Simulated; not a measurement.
**H_i (antibonding, by C) in C (Fd-3m), charge +1**

Wanted: the geometry of H_i (antibonding, by C) at charge +1 in C (Fd-3m), and the states that it brings. We take a cell of 128 host atoms with 1 H put in.

Main program and level: unnamed code; plane-wave PAW DFT, PBE; relaxation and single points of a defect supercell at fixed charge in a uniform background.

## Step 1: Set-up

The cell holds 129 atoms: 128 C and 1 H. Cell: a = 10.102 Å, b = 10.102 Å, c = 10.102 Å, α = 60.0°, β = 60.0°, γ = 60.0°. It derives from C (space group Fd-3m). Nearest the centre at fractional (0.634, 0.455, 0.455): H129 at 0.00 Å, C85 at 1.11 Å, C86 at 1.57 Å, C78 at 1.57 Å, C84 at 1.57 Å, C117 at 1.74 Å, C109 at 1.74 Å, C115 at 1.74 Å. The cell carries charge +1.

The host's dielectric constants go in as inputs: 5.87 for the electrons alone, 5.87 with the ions, from a response run on this crystal (DFPT, PBEsol) at that run's own cell.

The cell's shortest repeat is 10.1 Å.

## Step 2: Relaxing the atoms, PBE

Random displacements of about 0.05 Å break the site symmetry at the start, so that the relaxation can reach a distorted minimum if there is one. Forces are taken at the zone centre alone. The cell holds 1 electron fewer than the neutral one, with a uniform background that keeps it neutral on the whole.

Contents of qp1.relax_smeared/input.yaml:

```yaml
crystal:
  lattice:
    - [0.0, 7.14324235, 7.14324235]
    - [7.14324235, 0.0, 7.14324235]
    - [7.14324235, 7.14324235, 0.0]
  atoms:
    - { symbol: C, position: [0.0, 0.0, 0.0] }
    - { symbol: C, position: [0.0625, 0.0625, 0.0625] }
[... 8 atom lines left out ...]
    - { symbol: C, position: [0.0, 0.25, 0.25] }
    - { symbol: C, position: [0.0625, 0.3125, 0.3125] }
    - { symbol: C, position: [0.0, 0.25, 0.5] }
[... 5 atom lines left out ...]
    - { symbol: C, position: [0.0, 0.5, 0.25] }
[... 26 atom lines left out ...]
    - { symbol: C, position: [0.3125, 0.3125, 0.5625] }
[... 1 atom line left out ...]
    - { symbol: C, position: [0.3125, 0.3125, 0.8125] }
[... 3 atom lines left out ...]
    - { symbol: C, position: [0.3125, 0.5625, 0.3125] }
    - { symbol: C, position: [0.25, 0.5, 0.5] }
    - { symbol: C, position: [0.3125, 0.5625, 0.5625] }
    - { symbol: C, position: [0.25, 0.5, 0.75] }
    - { symbol: C, position: [0.3125, 0.5625, 0.8125] }
[... 3 atom lines left out ...]
    - { symbol: C, position: [0.3125, 0.8125, 0.3125] }
    - { symbol: C, position: [0.25, 0.75, 0.5] }
    - { symbol: C, position: [0.3125, 0.8125, 0.5625] }
[... 7 atom lines left out ...]
    - { symbol: C, position: [0.5625, 0.0625, 0.5625] }
[... 1 atom line left out ...]
    - { symbol: C, position: [0.5625, 0.0625, 0.8125] }
[... 3 atom lines left out ...]
    - { symbol: C, position: [0.5625, 0.3125, 0.3125] }
    - { symbol: C, position: [0.5, 0.25, 0.5] }
    - { symbol: C, position: [0.5625, 0.3125, 0.5625] }
    - { symbol: C, position: [0.5, 0.25, 0.75] }
    - { symbol: C, position: [0.5625, 0.3125, 0.8125] }
[... 2 atom lines left out ...]
    - { symbol: C, position: [0.5, 0.5, 0.25] }
    - { symbol: C, position: [0.5625, 0.5625, 0.3125] }
    - { symbol: C, position: [0.5, 0.5, 0.5] }
    - { symbol: C, position: [0.5625, 0.5625, 0.5625] }
    - { symbol: C, position: [0.5, 0.5, 0.75] }
    - { symbol: C, position: [0.5625, 0.5625, 0.8125] }
[... 1 atom line left out ...]
    - { symbol: C, position: [0.5625, 0.8125, 0.0625] }
    - { symbol: C, position: [0.5, 0.75, 0.25] }
    - { symbol: C, position: [0.5625, 0.8125, 0.3125] }
    - { symbol: C, position: [0.5, 0.75, 0.5] }
    - { symbol: C, position: [0.5625, 0.8125, 0.5625] }
[... 7 atom lines left out ...]
    - { symbol: C, position: [0.8125, 0.0625, 0.5625] }
[... 4 atom lines left out ...]
    - { symbol: C, position: [0.75, 0.25, 0.25] }
    - { symbol: C, position: [0.8125, 0.3125, 0.3125] }
    - { symbol: C, position: [0.75, 0.25, 0.5] }
    - { symbol: C, position: [0.8125, 0.3125, 0.5625] }
    - { symbol: C, position: [0.75, 0.25, 0.75] }
[... 2 atom lines left out ...]
    - { symbol: C, position: [0.8125, 0.5625, 0.0625] }
    - { symbol: C, position: [0.75, 0.5, 0.25] }
    - { symbol: C, position: [0.8125, 0.5625, 0.3125] }
    - { symbol: C, position: [0.75, 0.5, 0.5] }
    - { symbol: C, position: [0.8125, 0.5625, 0.5625] }
[... 4 atom lines left out ...]
    - { symbol: C, position: [0.75, 0.75, 0.25] }
[... 5 atom lines left out ...]
    - { symbol: H, position: [0.634029, 0.455324, 0.455324] }
  host:
    repeats: [4, 4, 4]
    atoms:
      - { symbol: C, position: [0.0, 0.0, 0.0] }
      - { symbol: C, position: [0.25, 0.25, 0.25] }
total_charge: 1
basis:
  ecutwfc: 420
  xc_grid: 2
hamiltonian:
  xc: pbe
  pseudopotentials: { kind: paw, paw: { folder: soft_1 } }
kpoints:
  mp_grid: { grid: [1, 1, 1] }
scf:
  occupations: { method: fermi_dirac, width: 0.01 }
  max_iter: 60
output:
  forces: true
  charged_corrections:
    epsilon: 5.87
    static_epsilon: 5.87
    defect_position: [0.634029, 0.455324, 0.455324]
relax:
  f_tol: 0.01
  max_steps: 80
  random_displacement: { amplitude: 0.05, seed: 636 }
checkpoint:
  write: "../qp1.relax_smeared.run"
  compress: false
  write_wavefunctions: true
  write_every: 100000
```

The run is started by

```sh
dft run input.yaml --threads 4 --pin off --max-ram 7536MiB --backend cpu --events-out ev --progress --plain --runs-dir out
```

Numbers of over 12 decimals in the logs are rounded to 6 here.

Log:

```text
[... repeated set-up lines and file paths are left out, and long positions are rounded to six places ...]
Engine: dft, aarch64-unknown-linux-gnu
Pseudopotentials: kind: paw
Pseudopotential: C, paw, valence charge 4, recommended cutoff 420 eV (normal), soft_1/C.paw
Pseudopotential: H, paw, valence charge 1, recommended cutoff 420 eV (normal), soft_1/H.paw
Functional definition: PBE
  parameter kappa = 0.804
  parameter beta = 0.066725
  exchange = pbe_x(kappa = kappa, mu = beta*pi^2/3)
  correlation = pbe_c(beta = beta)
Crystal: 129 atoms, lattice volume = 728.981 Å³
Basis set: ecut = 420 eV, 14211 PW (Γ), exchange–correlation on 144×144×144 points (8 copies of the dense FFT grid, shifted against one another)
Bands: 385, of which v1, the nominal top of the filled ones, is band 256 counted from 1 (255 counted from 0)
Symmetry: 1 space group operations
k-points: 1
Non-local potential: C, projectors of the file, l = 0: 2, l = 1: 2, l = 2: 1
Non-local potential: H, projectors of the file, l = 0: 2, l = 1: 1
PAW form: soft (Blöchl's): semilocal exchange-correlation on the pseudo side does not see the compensation charge
PAW one-centre angular grid: C, 110 points (default); XC on 64 Gauss nodes
PAW one-centre angular grid: H, 110 points (default); XC on 64 Gauss nodes
Initial density: superposition of atomic densities (chi_scale 0.1, normalization cell, long waves kept (reshape's long-wave potential 0.04 eV rms))
Initial wavefunctions: pseudopotential atomic-orbital guess
Functional: x = pbe(κ = 0.804, μ = 0.219515), c = pbe(β = 0.066725)
SCF iter   1: F=—  HF=-32150.066820 eV  |F-HF|=—  |Δ(HF+E_count)|=         —  Δρ=1.41e-1  dr2=1.04e2  ethr=3.10e-3  ⟨swp⟩=5.0  Hψ=1532  notcnv=0  defer=48
preconditioner: auto → Resta (q_TF=auto, 2.572 Å⁻¹)  ε∞=4.3  [insulator: Δε(μ)=2.842 eV  Ē_g=17.118 eV  σ=0.010 eV  W_gap=1.00  n_scr=180 (ndim 8)  ℏωp=31.1 eV  f_vac=0.000  D(μ)=0.00/eV (n_scr^D=0)  ε∞_Penn≈4.3]
SCF iter   2: F=—  HF=-32123.004035 eV  |F-HF|=—  |Δ(HF+E_count)|=    2.71e1  Δρ=7.78e-2  dr2=3.23e1  ethr=3.10e-3  ⟨swp⟩=2.0  Hψ=706  notcnv=0  defer=122
SCF iter   3: F=—  HF=-32112.214319 eV  |F-HF|=—  |Δ(HF+E_count)|=    1.08e1  Δρ=7.05e-3  dr2=1.80e-1  ethr=3.10e-3  ⟨swp⟩=4.0  Hψ=534  notcnv=0  defer=122
SCF iter   4: F=—  HF=-32112.428274 eV  |F-HF|=—  |Δ(HF+E_count)|=   2.14e-1  Δρ=2.13e-3  dr2=2.45e-2  ethr=3.52e-5  ⟨swp⟩=3.0  Hψ=707  notcnv=0  defer=122
SCF iter   5: F=—  HF=-32112.436759 eV  |F-HF|=—  |Δ(HF+E_count)|=   8.48e-3  Δρ=3.79e-4  dr2=5.59e-4  ethr=4.79e-6  ⟨swp⟩=3.0  Hψ=533  notcnv=0  defer=122
SCF iter   6: F=—  HF=-32112.437380 eV  |F-HF|=—  |Δ(HF+E_count)|=   6.21e-4  Δρ=1.03e-4  dr2=5.18e-5  ethr=1.09e-7  ⟨swp⟩=2.0  Hψ=519  notcnv=0  defer=122
SCF iter   7: F=—  HF=-32112.437405 eV  |F-HF|=—  |Δ(HF+E_count)|=   2.52e-5  Δρ=2.47e-5  dr2=2.65e-6  ethr=1.01e-8  ⟨swp⟩=2.0  Hψ=519  notcnv=0  defer=122
SCF iter   8: F=-32112.437407 eV  HF=-32112.437407 eV  |F-HF|=6.40e-8  |Δ(HF+E_count)|=   1.71e-6  Δρ=4.61e-6  dr2=9.65e-8  ethr=4.88e-10  ⟨swp⟩=3.0  Hψ=901  notcnv=0
SCF 1 converged in 8 iterations: F = -32112.437407 eV  dr2 = 9.65e-8
  greatest PAW one-centre occupation: 0.660 electrons in one spin orbital (limit 2), on the C atom at site 84 (counted from 0), in its partial waves of l = 0
relax step   1: F+E_penalty+E_count = -32112.43740689 eV  Δ(F+E_penalty+E_count) = +0.000e0 eV  max|allowed force component| = 4.595e0 eV/Å  Δτ_max = 0.0000 Å  (8 SCF iters, dr2 threshold 2.50e-6 eV, accepted)
[... the SCF cycles and remarks between the steps are left out from here to the last step ...]
relax step   2: F+E_penalty+E_count = -32118.42704231 eV  Δ(F+E_penalty+E_count) = -5.990e0 eV  max|allowed force component| = 2.028e0 eV/Å  Δτ_max = 0.0685 Å  (5 SCF iters, dr2 threshold 1.00e-4 eV, accepted)
relax step   3: F+E_penalty+E_count = -32119.83105022 eV  Δ(F+E_penalty+E_count) = -1.404e0 eV  max|allowed force component| = 7.597e-1 eV/Å  Δτ_max = 0.2000 Å  (5 SCF iters, dr2 threshold 1.00e-4 eV, accepted)
relax step   4: F+E_penalty+E_count = -32120.06914259 eV  Δ(F+E_penalty+E_count) = -2.381e-1 eV  max|allowed force component| = 1.019e0 eV/Å  Δτ_max = 0.2000 Å  (4 SCF iters, dr2 threshold 8.10e-5 eV, accepted)
relax step   5: F+E_penalty+E_count = -32120.21405427 eV  Δ(F+E_penalty+E_count) = -1.449e-1 eV  max|allowed force component| = 7.351e-1 eV/Å  Δτ_max = 0.1911 Å  (4 SCF iters, dr2 threshold 1.00e-4 eV, accepted)
relax step   6: F+E_penalty+E_count = -32120.33995778 eV  Δ(F+E_penalty+E_count) = -1.259e-1 eV  max|allowed force component| = 6.828e-1 eV/Å  Δτ_max = 0.2000 Å  (4 SCF iters, dr2 threshold 1.00e-4 eV, accepted)
relax step   7: F+E_penalty+E_count = -32120.41081227 eV  Δ(F+E_penalty+E_count) = -7.085e-2 eV  max|allowed force component| = 6.698e-1 eV/Å  Δτ_max = 0.1904 Å  (5 SCF iters, dr2 threshold 1.00e-4 eV, accepted)
relax step   8: F+E_penalty+E_count = -32120.42721840 eV  Δ(F+E_penalty+E_count) = -1.641e-2 eV  max|allowed force component| = 6.446e-1 eV/Å  Δτ_max = 0.1106 Å  (4 SCF iters, dr2 threshold 1.00e-4 eV, accepted)
relax step   9: F+E_penalty+E_count = -32120.44286070 eV  Δ(F+E_penalty+E_count) = -1.564e-2 eV  max|allowed force component| = 5.745e-2 eV/Å  Δτ_max = 0.2000 Å  (4 SCF iters, dr2 threshold 1.00e-4 eV, accepted)
relax step  10: F+E_penalty+E_count = -32120.44286243 eV  Δ(F+E_penalty+E_count) = -1.735e-6 eV  max|allowed force component| = 5.709e-2 eV/Å  Δτ_max = 0.0000 Å  (4 SCF iters, accepted)
relax step  11: F+E_penalty+E_count = -32120.44368044 eV  Δ(F+E_penalty+E_count) = -8.180e-4 eV  max|allowed force component| = 2.383e-2 eV/Å  Δτ_max = 0.0537 Å  (5 SCF iters, dr2 threshold 2.04e-7 eV, accepted)
relax step  12: F+E_penalty+E_count = -32120.44368314 eV  Δ(F+E_penalty+E_count) = -2.694e-6 eV  max|allowed force component| = 2.314e-2 eV/Å  Δτ_max = 0.0002 Å  (2 SCF iters, accepted)
relax step  13: F+E_penalty+E_count = -32120.44301235 eV  Δ(F+E_penalty+E_count) = +6.708e-4 eV  max|allowed force component| = 1.457e-1 eV/Å  Δτ_max = 0.0094 Å  (5 SCF iters, rejected (line search))
SCF iter   1: F=—  HF=-32120.443999 eV  |F-HF|=—  |Δ(HF+E_count)|=         —  Δρ=2.50e-4  dr2=2.51e-4  ethr=3.11e-7  ⟨swp⟩=5.0  Hψ=890  notcnv=0  defer=122
SCF iter   2: F=—  HF=-32120.443945 eV  |F-HF|=—  |Δ(HF+E_count)|=   5.40e-5  Δρ=1.22e-4  dr2=4.83e-5  ethr=4.90e-8  ⟨swp⟩=2.0  Hψ=582  notcnv=0  defer=122
SCF iter   3: F=—  HF=-32120.443737 eV  |F-HF|=—  |Δ(HF+E_count)|=   2.08e-4  Δρ=1.89e-5  dr2=1.35e-6  ethr=9.44e-9  ⟨swp⟩=2.0  Hψ=518  notcnv=0  defer=122
SCF iter   4: F=—  HF=-32120.443737 eV  |F-HF|=—  |Δ(HF+E_count)|=   4.44e-8  Δρ=4.31e-6  dr2=1.06e-7  ethr=1.95e-11  ⟨swp⟩=4.0  Hψ=1142  notcnv=0
SCF iter   5: F=-32120.443737 eV  HF=-32120.443737 eV  |F-HF|=2.04e-10  |Δ(HF+E_count)|=   1.26e-8  Δρ=9.23e-7  dr2=5.69e-9  ethr=1.95e-11  ⟨swp⟩=3.0  Hψ=901  notcnv=0
SCF 14 converged in 5 iterations: F = -32120.443737 eV  dr2 = 5.69e-9
relax step  14: F+E_penalty+E_count = -32120.44373701 eV  Δ(F+E_penalty+E_count) = -5.388e-5 eV  max|allowed force component| = 4.809e-3 eV/Å  Δτ_max = 0.0047 Å  (5 SCF iters, accepted)
NSCF: frozen V_eff on 1 k-points
the band table was solved once a step of the walk had ended and its energy, with any forces and stress, was formed, with the checks that follow a solve (1736 applications of the Hamiltonian). They found nothing against the state; [...]
SCF converged after 5 iterations
Free energy (F): -32120.443737 eV
Harris-Foulkes:  -32120.443737 eV  (|F-HF|=2.04e-10)
Internal energy: -32120.443737 eV  (E = F + TS)
E sigma→0 (E₀):  -32120.443737 eV
Fermi energy:    14.212292 eV
--- Per-component energies (eV) ---
  E_band       = 2230.049682
  E_kinetic    = 11528.894266
  E_local      = -7123.567707  (includes V_loc(G=0)·N_el)
  E_nonlocal   = 2920.222409
  E_hartree    = 1713.018723
  E_xc         = -6101.928549
  E_vxc        = -7535.596547  (∫ρ·V_xc dr)
  E_paw        = -12796.877068  (= ΣΔE_a)
  E_vpaw       = -985.941917  (= ΣTr[D̂ρ^β])
  E_aug_tail   = 0.001648  (compensation charges beyond the density's cutoff)
  E_ewald      = -22260.207460
  E_smearing   = -0.000000  (= −TS)
  E_closure    = 0.000000  (closes the sum)
  E_deformation_potential = 21.525200  (in the stress; not in F)
  Σ components = -32120.443737   (vs F -32120.443737, Δ=0.00e0)
--- Forces (eV/Å), atoms counted from 1 ---
  atom   1  C     -0.00017803    -0.00008693     0.00003245
  atom   2  C      0.00001277    -0.00024157    -0.00016644
  [... 75 atoms left out ...]
  atom  78  C      0.00296259     0.00186941     0.00194859
  [... 5 atoms left out ...]
  atom  84  C     -0.00105006    -0.00147652     0.00263651
  atom  85  C      0.00046785     0.00163773    -0.00101334
  atom  86  C      0.00029429    -0.00230819     0.00100168
  [... 22 atoms left out ...]
  atom 109  C     -0.00065956     0.00292698    -0.00480847
  atom 110  C      0.00112227    -0.00037123     0.00177637
  [... 4 atoms left out ...]
  atom 115  C      0.00032412     0.00096045    -0.00000433
  atom 116  C      0.00001628    -0.00127208    -0.00014582
  atom 117  C     -0.00179559     0.00156848    -0.00011079
  [... 11 atoms left out ...]
  atom 129  H      0.00120403    -0.00091876     0.00017087
  max |Σ_I F_I| component: 1.27e-5 eV/Å
--- Charged-cell corrections in eV (Makov–Payne, q = +1.000 e, ε = 5.870) ---
  F (periodic)     = -32120.443737  (uncorrected; the corrections below are reported, never added to it)
  E_corr1          = +0.393627  (monopole, q²α_M/2εL)
  F Makov-Payne    = -32120.050110  (F + E_corr1; no measured alignment; for a localised charge, not one spread in a band: unchecked)
  no potential alignment in this run, which stands beside a crystal: run the host's input off dft write-host-input, and read the two finished runs by dft place-levels (neither reads a slab, a wire or a sheet, whose cell leaves a vacuum)
--- Band table (eV) ---
  k-point 0: bands = ["-8.2579", "-7.0546", "-6.6128", "-6.4341", [... 377 left out ...] "24.7229", "24.7246", "24.7314", "24.7339"]
--- Relaxed structure (14 steps of the walk, 13 accepted, 0 SCFs on fresh bases) ---
  F+E_penalty+E_count = -32120.44373701 eV   max|allowed force component| = 4.809e-3 eV/Å
  atoms:
    - { symbol: C, position: [0.000634, -0.000213, -5.702990697362657e-5] }
    - { symbol: C, position: [0.063096, 0.062276, 0.062408] }
    [... 75 atoms left out ...]
    - { symbol: C, position: [0.570740, 0.285035, 0.572373] }
    [... 5 atoms left out ...]
    - { symbol: C, position: [0.561413, 0.570857, 0.306469] }
    - { symbol: C, position: [0.490668, 0.527124, 0.492280] }
    - { symbol: C, position: [0.562103, 0.567235, 0.562227] }
    [... 22 atoms left out ...]
    - { symbol: C, position: [0.756604, 0.241291, 0.501611] }
    - { symbol: C, position: [0.813027, 0.311135, 0.563385] }
    [... 4 atoms left out ...]
    - { symbol: C, position: [0.750401, 0.500952, 0.249824] }
    - { symbol: C, position: [0.813068, 0.562904, 0.312153] }
    - { symbol: C, position: [0.750295, 0.499938, 0.499324] }
    [... 11 atoms left out ...]
    - { symbol: H, position: [0.587188, 0.406059, 0.476171] }
```

Wall time 88 s (4 threads of Arm Neoverse V1, shared host); peak memory 1.2 GiB.

Relaxation path:

| step | energy less that of the first step (eV) | largest force component (eV/Å) |
| --- | --- | --- |
| 1 | 0.0000 | 4.5951 |
| 2 | -5.9896 | 2.0280 |
| 3 | -7.3936 | 0.7597 |
| 4 | -7.6317 | 1.0194 |
| 5 | -7.7766 | 0.7351 |
| 6 | -7.9026 | 0.6828 |
| 7 | -7.9734 | 0.6698 |
| 8 | -7.9898 | 0.6446 |
| 9 | -8.0055 | 0.0574 |
| 10 | -8.0055 | 0.0571 |
| 11 | -8.0063 | 0.0238 |
| 12 | -8.0063 | 0.0231 |
| 13 | -8.0056 | 0.1457 |
| 14 | -8.0063 | 0.0048 |

Relaxation step 13 was tried and not accepted.

The atoms that moved most (Å, from the sites as typed, ahead of the random displacement, the mean shift of all atoms taken out):

| atom | dx | dy | dz | length |
| --- | --- | --- | --- | --- |
| H129 | -0.200 | -0.188 | -0.684 | 0.737 |
| C85 | 0.142 | -0.124 | 0.129 | 0.229 |
| C78 | -0.122 | 0.127 | -0.135 | 0.222 |
| C84 | 0.020 | -0.053 | 0.054 | 0.078 |
| C109 | -0.047 | 0.056 | -0.013 | 0.075 |
| C91 | 0.016 | -0.031 | 0.037 | 0.051 |
| C86 | 0.035 | -0.007 | 0.033 | 0.049 |
| C102 | -0.030 | 0.033 | -0.010 | 0.046 |

The largest force component ends at 0.0048 eV/Å, within the tolerance of 0.01 eV/Å. The energy fell by 8.01 eV, counted from the randomly displaced start.

Neighbours of H129 at the end:

| atom | distance (Å) |
| --- | --- |
| C78 | 1.149 |
| C85 | 1.149 |
| C109 | 1.711 |
| C84 | 1.714 |
| C86 | 2.062 |
| C77 | 2.066 |
| C108 | 2.118 |
| C115 | 2.118 |

Among the atoms that came to bonding distance: C78–H129 1.15 Å (from 1.57).

(Continued in part 2 of 2.)

[Logs are printed without paths, hosts, clocks, repeated set-up lines and the standing remarks that a program may print on its own settings, such as how far it seeks lower states.]

[Hosts, paths, dates, database ids (printed as entryN), source tags and the programs' standing remarks are cut or masked in the printed files.]

[A defect's name tells the site on which it was built; relaxed atoms can leave that site.]

[For some hosts the program warned that the k-mesh of the response run may be too coarse for force constants and the static dielectric constant; such warnings are not shown here.]
